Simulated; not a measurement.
**CsSnBr3: what the settings do to the optical spectrum**

Settings are changed, step by step, from a base run on CsSnBr3.

Method: DFT, PBE, plane-wave PAW, default files, scalar-relativistic, independent-particle optical response without local fields.

## (1) The starting structure

The structure is cubic, space group Pm-3m (No. 221). Conventional cell: a = 5.839 Å, b = 5.839 Å, c = 5.839 Å, α = 90.00°, β = 90.00°, γ = 90.00°. Nearest to Cs lie 12 Br at 4.13 Å. Sn has 6 Br at 2.92 Å nearest. Nearest to Br lie 2 Sn at 2.92 Å and 4 Cs at 4.13 Å. Farther neighbours and most contacts between anions are not listed.

## (2) Spectrum

The spectrum is a sum over vertical transitions between filled and empty bands at the fixed density, so many empty bands are needed.

The input, input.yaml:

```yaml
crystal:
  lattice:
    - [5.83900561, 0.0, 0.0]
    - [0.0, 5.83900561, 0.0]
    - [0.0, 0.0, 5.83900561]
  atoms:
    - { symbol: Cs, position: [0.0, 0.0, 0.0] }
    - { symbol: Sn, position: [0.5, 0.5, 0.5] }
    - { symbol: Br, position: [0.0, 0.5, 0.5] }
    - { symbol: Br, position: [0.5, 0.5, 0.0] }
    - { symbol: Br, position: [0.5, 0.0, 0.5] }
kpoints:
  mp_grid: { grid: [4, 4, 4] }
scf:
  occupations: { method: fixed }
hamiltonian:
  xc: pbe
  pseudopotentials: { kind: paw }
output:
  optics:
    e_range: [0, 14]
    de: 0.05
    sigma: 0.1
    nscf_kmesh: { grid: [4, 4, 4] }
    bands: { spectra_wanted_up_to: 14 }
```

Started as:

```console
dft run input.yaml --threads 4 --pin off --max-ram 8192MiB --backend cpu --events-out ev --progress --plain --runs-dir out
```

Numbers of over 12 decimals in the logs are rounded to 6 here.

The program printed:

```text
[...]
Crystal: 5 atoms, lattice volume = 199.075 Å³
Basis set: ecut = 420 eV, 3887 PW (Γ)
Bands: 27, of which v1, the nominal top of the filled ones, is band 22 counted from 1 (21 counted from 0)
[...]
Space group: Pm-3m (ITA 221), of the structure as read, at distance tolerance 5.8e-5 Å
k-points: 10 of 64
[...]
preconditioner: auto → Resta (q_TF=auto, 2.121 Å⁻¹)  ε∞=3.7  [insulator: Δε(μ)=0.518 eV  Ē_g=8.236 eV  n_scr=26 (ndim 8)  ℏωp=13.4 eV  f_vac=0.047  ε∞_Penn≈3.7]
[...]
SCF 1 converged in 9 iterations: F = -20050.675788 eV  dr2 = 2.88e-12
[...]
SCF converged after 9 iterations
Free energy (F): -20050.675788 eV
[...]
Fermi energy:    4.542357 eV
[...]
(head of the table of spectra)
# eps_inf(xx yy zz) = 7.297240 7.297240 7.297240
# eps_inf_bands = all
# eps_inf_summed_bands(xx yy zz) = 7.257743 7.257743 7.257743
# eps_inf_completed(xx yy zz) = 7.297240 7.297240 7.297240
# k_sum = mesh_cells
# eps2_relative_error = 0.0041
# eps_inf_relative_error = 0.0101
# f_sum_n_eff(xx yy zz) = 34.510557 34.510557 34.510557 of n_electrons = 44.000000
# f_sum_n_eff_momentum_only(xx yy zz) = 31.974354 31.974354 31.974354
# n_bands = 81
# n_bands_set_by = photon_energy
# valid_up_to_ev = 21.019606
# evaluated_top_ev = 44.850000
# all_electron_strengths = true
# band_completion = completed
# lanczos_steps = 6
# wanted_up_to_ev = 14.000000
# change_inside_cells = 0.0002 (estimated)
```

Wall time 28 s (4 threads of Intel Xeon at 2.50GHz (Skylake/Cascade Lake), shared host); peak memory 1.1 GiB; 99 s of CPU time.

Read-outs, printed or worked out from the files:

* electronic dielectric constant ε∞, mean over x, y and z (by symmetry where fewer were run): 7.297
* absorption onset, first axis (α over 10⁴ cm⁻¹, or the direct gap if that lies higher): 0.5849 eV
* main peak of Im epsilon, first axis: 2.075 eV
* photocurrent from vertical transitions in a film 500 nm thick on a perfect mirror (two passes), AM1.5G, no front reflection, all carriers collected: 62.91 mA/cm²
* least direct gap on the mesh: 0.4967 eV
* bands summed: 81
* spectra valid up to: 21.02 eV
* program's estimate of the k-sum error in Im epsilon: 0.41 %
* electrons in the f-sum: 34.51

The Im ε, any direction has structure finer than the step of the table below, so its rows give means over 0.25 eV, whole bins alone (the curve runs from 0 to 14 eV). Peaks (eV: height): 2.050: 5.86, 4.300: 4.05, 7.200: 4.71, 9.650: 3.52, 13.600: 3.25.

Table of Im ε, any direction by photon energy; means over each step:

photon energy (eV), Im ε, any direction and a bar:
```
     0.25       0.01 
     0.50       0.51 ###
     0.75       1.50 ########
     1.00       1.94 ###########
     1.25       2.36 #############
     1.50       2.92 ################
     1.75       3.80 #####################
     2.00       5.43 ##############################
     2.25       5.50 ##############################
     2.50       4.97 ###########################
     2.75       4.66 #########################
     3.00       4.62 #########################
     3.25       4.78 ##########################
     3.50       4.06 ######################
     3.75       2.80 ###############
     4.00       3.04 #################
     4.25       3.80 #####################
     4.50       3.44 ###################
     4.75       2.70 ###############
     5.00       2.33 #############
     5.25       2.23 ############
     5.50       2.28 ############
     5.75       2.17 ############
     6.00       1.83 ##########
     6.25       1.94 ###########
     6.50       2.37 #############
     6.75       2.54 ##############
     7.00       3.69 ####################
     7.25       4.49 #########################
     7.50       3.47 ###################
     7.75       2.81 ###############
     8.00       2.60 ##############
     8.25       2.64 ##############
     8.50       1.95 ###########
     8.75       1.81 ##########
     9.00       2.14 ############
     9.25       2.45 #############
     9.50       2.90 ################
     9.75       3.27 ##################
    10.00       2.96 ################
    10.25       2.49 ##############
    10.50       1.85 ##########
    10.75       1.70 #########
    11.00       1.71 #########
    11.25       2.12 ############
    11.50       1.84 ##########
    11.75       1.67 #########
    12.00       1.39 ########
    12.25       1.12 ######
    12.50       1.34 #######
    12.75       1.45 ########
    13.00       2.31 #############
    13.25       2.46 #############
    13.50       2.91 ################
    13.75       2.60 ##############
```

## (3) Scissors of 0.4 eV

A scissors shift moves all empty bands up rigidly, as a cheap stand-in for the quasiparticle correction.

input.yaml, as its differences from that of step 2:

```diff
@@ -23,2 +23,3 @@
     sigma: 0.1
+    scissors: 0.4
     nscf_kmesh: { grid: [4, 4, 4] }
```

The program printed:

```text
[...]
Crystal: 5 atoms, lattice volume = 199.075 Å³
Basis set: ecut = 420 eV, 3887 PW (Γ)
Bands: 27, of which v1, the nominal top of the filled ones, is band 22 counted from 1 (21 counted from 0)
[...]
k-points: 10 of 64
[...]
SCF 1 converged in 9 iterations: F = -20050.675788 eV  dr2 = 2.88e-12
[...]
SCF converged after 9 iterations
Free energy (F): -20050.675788 eV
[...]
Fermi energy:    4.542357 eV
[...]
(head of the table of spectra)
# eps_inf(xx yy zz) = 6.414567 6.414567 6.414567
# eps_inf_bands = all
# eps_inf_summed_bands(xx yy zz) = 6.373135 6.373135 6.373135
# eps_inf_completed(xx yy zz) = 6.414567 6.414567 6.414567
# k_sum = mesh_cells
# eps2_relative_error = 0.0040
# eps_inf_relative_error = 0.0082
# f_sum_n_eff(xx yy zz) = 34.223097 34.223097 34.223097 of n_electrons = 44.000000
# f_sum_n_eff_momentum_only(xx yy zz) = 31.774272 31.774272 31.774272
# n_bands = 79
# n_bands_set_by = photon_energy
# valid_up_to_ev = 21.359063
# evaluated_top_ev = 44.550000
# all_electron_strengths = true
# band_completion = completed
# lanczos_steps = 6
# wanted_up_to_ev = 14.000000
# change_inside_cells = 0.0002 (estimated)
```

Elapsed: 27 s, on 4 threads; peak memory 1.1 GiB; 97 s of CPU time.

Read-outs, printed or worked out from the files:

```
electronic dielectric constant ε∞, mean over x, y and z (by symmetry where fewer were run)                                                          : 6.415
absorption onset, first axis (α over 10⁴ cm⁻¹, or the direct gap if that lies higher)                                                               : 0.9248 eV
main peak of Im epsilon, first axis                                                                                                                 : 2.475 eV
photocurrent from vertical transitions in a film 500 nm thick on a perfect mirror (two passes), AM1.5G, no front reflection, all carriers collected : 50.45 mA/cm²
least direct gap on the mesh                                                                                                                        : 0.8967 eV
bands summed                                                                                                                                        : 79
spectra valid up to                                                                                                                                 : 21.36 eV
program's estimate of the k-sum error in Im epsilon                                                                                                 : 0.4 %
electrons in the f-sum                                                                                                                              : 34.22
```

The Im ε has structure finer than the step of the table below, so its rows give means over 0.5 eV, whole bins alone (the curve runs from 0 to 14 eV). Peaks (eV: height): base run 2.05: 5.86, 4.30: 4.05, 7.20: 4.71, 9.65: 3.52, 13.60: 3.25; scissors of 0.4 eV 2.45: 5.86, 4.70: 4.05, 7.60: 4.71, 10.05: 3.52.

The runs together. Im ε against photon energy; means over each step:

```
photon energy (eV)  base run  scissors of 0.4 eV
               0.5     0.597              7.9e-4
               1.0      1.94               0.919
               1.5      2.95                2.11
               2.0      5.16                3.26
               2.5      5.00                5.43
               3.0      4.66                4.85
               3.5      3.96                4.69
               4.0      3.10                3.53
               4.5      3.42                3.36
               5.0      2.36                3.14
               5.5      2.27                2.29
               6.0      1.89                2.24
               6.5      2.30                1.87
               7.0      3.67                2.42
               7.5      3.57                4.03
               8.0      2.65                3.22
               8.5      2.04                2.63
               9.0      2.13                1.89
               9.5      2.93                2.27
              10.0      2.92                3.06
              10.5      1.95                2.77
              11.0      1.78                1.80
              11.5      1.88                1.89
              12.0      1.38                1.78
              12.5      1.30                1.27
              13.0      2.18                1.37
              13.5      2.77                2.35
```

ε∞ goes from 7.30 to 6.41, the least direct gap goes from 0.497 to 0.897 eV, the onset goes from 0.585 to 0.925 eV and the main peak goes from 2.07 to 2.47 eV, at about the same cost.

## (4) Scissors of 0.8 eV

input.yaml, as its differences from that of step 3:

```diff
@@ -23,3 +23,3 @@
     sigma: 0.1
-    scissors: 0.4
+    scissors: 0.8
     nscf_kmesh: { grid: [4, 4, 4] }
```

The program printed:

```text
[...]
Crystal: 5 atoms, lattice volume = 199.075 Å³
Basis set: ecut = 420 eV, 3887 PW (Γ)
Bands: 27, of which v1, the nominal top of the filled ones, is band 22 counted from 1 (21 counted from 0)
[...]
k-points: 10 of 64
[...]
SCF 1 converged in 9 iterations: F = -20050.675788 eV  dr2 = 2.88e-12
[...]
SCF converged after 9 iterations
Free energy (F): -20050.675788 eV
[...]
Fermi energy:    4.542357 eV
[...]
(head of the table of spectra)
# eps_inf(xx yy zz) = 5.822625 5.822625 5.822625
# eps_inf_bands = all
# eps_inf_summed_bands(xx yy zz) = 5.779354 5.779354 5.779354
# eps_inf_completed(xx yy zz) = 5.822625 5.822625 5.822625
# k_sum = mesh_cells
# eps2_relative_error = 0.0040
# eps_inf_relative_error = 0.0071
# f_sum_n_eff(xx yy zz) = 33.954035 33.954035 33.954035 of n_electrons = 44.000000
# f_sum_n_eff_momentum_only(xx yy zz) = 31.580079 31.580079 31.580079
# n_bands = 77
# n_bands_set_by = photon_energy
# valid_up_to_ev = 21.228144
# evaluated_top_ev = 44.650000
# all_electron_strengths = true
# band_completion = completed
# lanczos_steps = 7
# wanted_up_to_ev = 14.000000
# change_inside_cells = 0.0003 (estimated)
```

Elapsed: 29 s, on 4 threads; peak memory 1.1 GiB; 1.7 min of CPU time.

This step gave:

| Quantity | Value |
| --- | --- |
| electronic dielectric constant ε∞, mean over x, y and z (by symmetry where fewer were run) | 5.823 |
| absorption onset, first axis (α over 10⁴ cm⁻¹, or the direct gap if that lies higher) | 1.297 eV |
| main peak of Im epsilon, first axis | 2.875 eV |
| photocurrent from vertical transitions in a film 500 nm thick on a perfect mirror (two passes), AM1.5G, no front reflection, all carriers collected | 35.21 mA/cm² |
| least direct gap on the mesh | 1.297 eV |
| bands summed | 77 |
| spectra valid up to | 21.23 eV |
| electrons in the f-sum | 33.95 |

The Im ε has structure finer than the step of the table below, so its rows give means over 0.25 eV, whole bins alone (the curve runs from 0 to 14 eV). Peaks (eV: height): base run 2.050: 5.86, 4.300: 4.05, 7.200: 4.71, 9.650: 3.52, 13.600: 3.25; scissors of 0.8 eV 2.850: 5.86, 5.100: 4.05, 8.000: 4.71, 10.450: 3.52.

The runs together. The Im ε by photon energy; means over each step:

```
photon energy (eV)  base run  scissors of 0.8 eV
              0.25   0.00505                   0
              0.50     0.507                   0
              0.75      1.50                   0
              1.00      1.94              8.9e-4
              1.25      2.36               0.303
              1.50      2.92                1.37
              1.75      3.80                1.86
              2.00      5.43                2.28
              2.25      5.50                2.79
              2.50      4.97                3.57
              2.75      4.66                5.13
              3.00      4.62                5.62
              3.25      4.78                5.06
              3.50      4.06                4.71
              3.75      2.80                4.60
              4.00      3.04                4.77
              4.25      3.80                4.35
              4.50      3.44                2.92
              4.75      2.70                2.94
              5.00      2.33                3.66
              5.25      2.23                3.63
              5.50      2.28                2.80
              5.75      2.17                2.38
              6.00      1.83                2.24
              6.25      1.94                2.26
              6.50      2.37                2.25
              6.75      2.54                1.85
              7.00      3.69                1.88
              7.25      4.49                2.32
              7.50      3.47                2.47
              7.75      2.81                3.35
              8.00      2.60                4.54
              8.25      2.64                3.66
              8.50      1.95                2.94
              8.75      1.81                2.56
              9.00      2.14                2.72
              9.25      2.45                2.06
              9.50      2.90                1.79
              9.75      3.27                2.07
             10.00      2.96                2.40
             10.25      2.49                2.74
             10.50      1.85                3.32
             10.75      1.70                3.01
             11.00      1.71                2.62
             11.25      2.12                1.92
             11.50      1.84                1.74
             11.75      1.67                1.66
             12.00      1.39                2.08
             12.25      1.12                1.91
             12.50      1.34                1.70
             12.75      1.45                1.47
             13.00      2.31                1.12
             13.25      2.46                1.30
             13.50      2.91                1.39
             13.75      2.60                2.12
```

ε∞ goes from 7.30 to 5.82, the least direct gap goes from 0.497 to 1.30 eV, the onset goes from 0.585 to 1.30 eV and the main peak goes from 2.07 to 2.87 eV, at about the same cost.

## (5) Scissors of 1.2 eV

The gap is opened by hand; the transitions move up and the static response falls.

input.yaml, as its differences from that of step 4:

```diff
@@ -23,3 +23,3 @@
     sigma: 0.1
-    scissors: 0.8
+    scissors: 1.2
     nscf_kmesh: { grid: [4, 4, 4] }
```

The program printed:

```text
[...]
Crystal: 5 atoms, lattice volume = 199.075 Å³
Basis set: ecut = 420 eV, 3887 PW (Γ)
Bands: 27, of which v1, the nominal top of the filled ones, is band 22 counted from 1 (21 counted from 0)
[...]
k-points: 10 of 64
[...]
SCF 1 converged in 9 iterations: F = -20050.675788 eV  dr2 = 2.88e-12
[...]
SCF converged after 9 iterations
Free energy (F): -20050.675788 eV
[...]
Fermi energy:    4.542357 eV
[...]
(head of the table of spectra)
# eps_inf(xx yy zz) = 5.380547 5.380547 5.380547
# eps_inf_bands = all
# eps_inf_summed_bands(xx yy zz) = 5.335627 5.335627 5.335627
# eps_inf_completed(xx yy zz) = 5.380547 5.380547 5.380547
# k_sum = mesh_cells
# eps2_relative_error = 0.0039
# eps_inf_relative_error = 0.0065
# f_sum_n_eff(xx yy zz) = 33.710029 33.710029 33.710029 of n_electrons = 44.000000
# f_sum_n_eff_momentum_only(xx yy zz) = 31.394066 31.394066 31.394066
# n_bands = 75
# n_bands_set_by = photon_energy
# valid_up_to_ev = 20.674139
# evaluated_top_ev = 44.950000
# all_electron_strengths = true
# band_completion = completed
# lanczos_steps = 7
# wanted_up_to_ev = 14.000000
# change_inside_cells = 0.0003 (estimated)
```

Elapsed: 26 s, on 4 threads; peak memory 1.2 GiB.

Numbers from this step:

| Quantity | Value |
| --- | --- |
| electronic dielectric constant ε∞, mean over x, y and z (by symmetry where fewer were run) | 5.381 |
| absorption onset, first axis (α over 10⁴ cm⁻¹, or the direct gap if that lies higher) | 1.697 eV |
| main peak of Im epsilon, first axis | 3.275 eV |
| photocurrent from vertical transitions in a film 500 nm thick on a perfect mirror (two passes), AM1.5G, no front reflection, all carriers collected | 22.19 mA/cm² |
| least direct gap on the mesh | 1.697 eV |
| bands summed | 75 |
| spectra valid up to | 20.67 eV |
| program's estimate of the k-sum error in Im epsilon | 0.39 % |
| electrons in the f-sum | 33.71 |

The Im ε has structure finer than the step of the table below, so its rows give means over 0.5 eV, whole bins alone (the curve runs from 0 to 14 eV). Peaks (eV: height): base run 2.05: 5.86, 4.30: 4.05, 7.20: 4.71, 9.65: 3.52, 13.60: 3.25; scissors of 1.2 eV 3.25: 5.86, 5.50: 4.05, 8.40: 4.71, 10.85: 3.52.

The runs together. Table of Im ε by photon energy; means over each step:

```
photon energy (eV)  base run  scissors of 1.2 eV
               0.5     0.597                   0
               1.0      1.94                   0
               1.5      2.95               0.107
               2.0      5.16                1.56
               2.5      5.00                2.48
               3.0      4.66                4.22
               3.5      3.96                5.39
               4.0      3.10                4.67
               4.5      3.42                4.62
               5.0      2.36                2.95
               5.5      2.27                3.65
               6.0      1.89                2.64
               6.5      2.30                2.24
               7.0      3.67                2.07
               7.5      3.57                2.08
               8.0      2.65                2.81
               8.5      2.04                4.16
               9.0      2.13                2.78
               9.5      2.93                2.43
              10.0      2.92                1.91
              10.5      1.95                2.52
              11.0      1.78                3.18
              11.5      1.88                2.32
              12.0      1.38                1.70
              12.5      1.30                1.99
              13.0      2.18                1.61
              13.5      2.77                1.20
```

ε∞ goes from 7.30 to 5.38, the least direct gap goes from 0.497 to 1.70 eV, the onset goes from 0.585 to 1.70 eV and the main peak goes from 2.07 to 3.27 eV, at about the same cost.

(Continued in part 2 of 2.)

[Logs are printed without paths, hosts, clocks, repeated set-up lines and the standing remarks that a program may print on its own settings, such as how far it seeks lower states.]

[Hosts, paths, dates, database ids (printed as entryN), source tags and the programs' standing remarks are cut or masked in the printed files.]
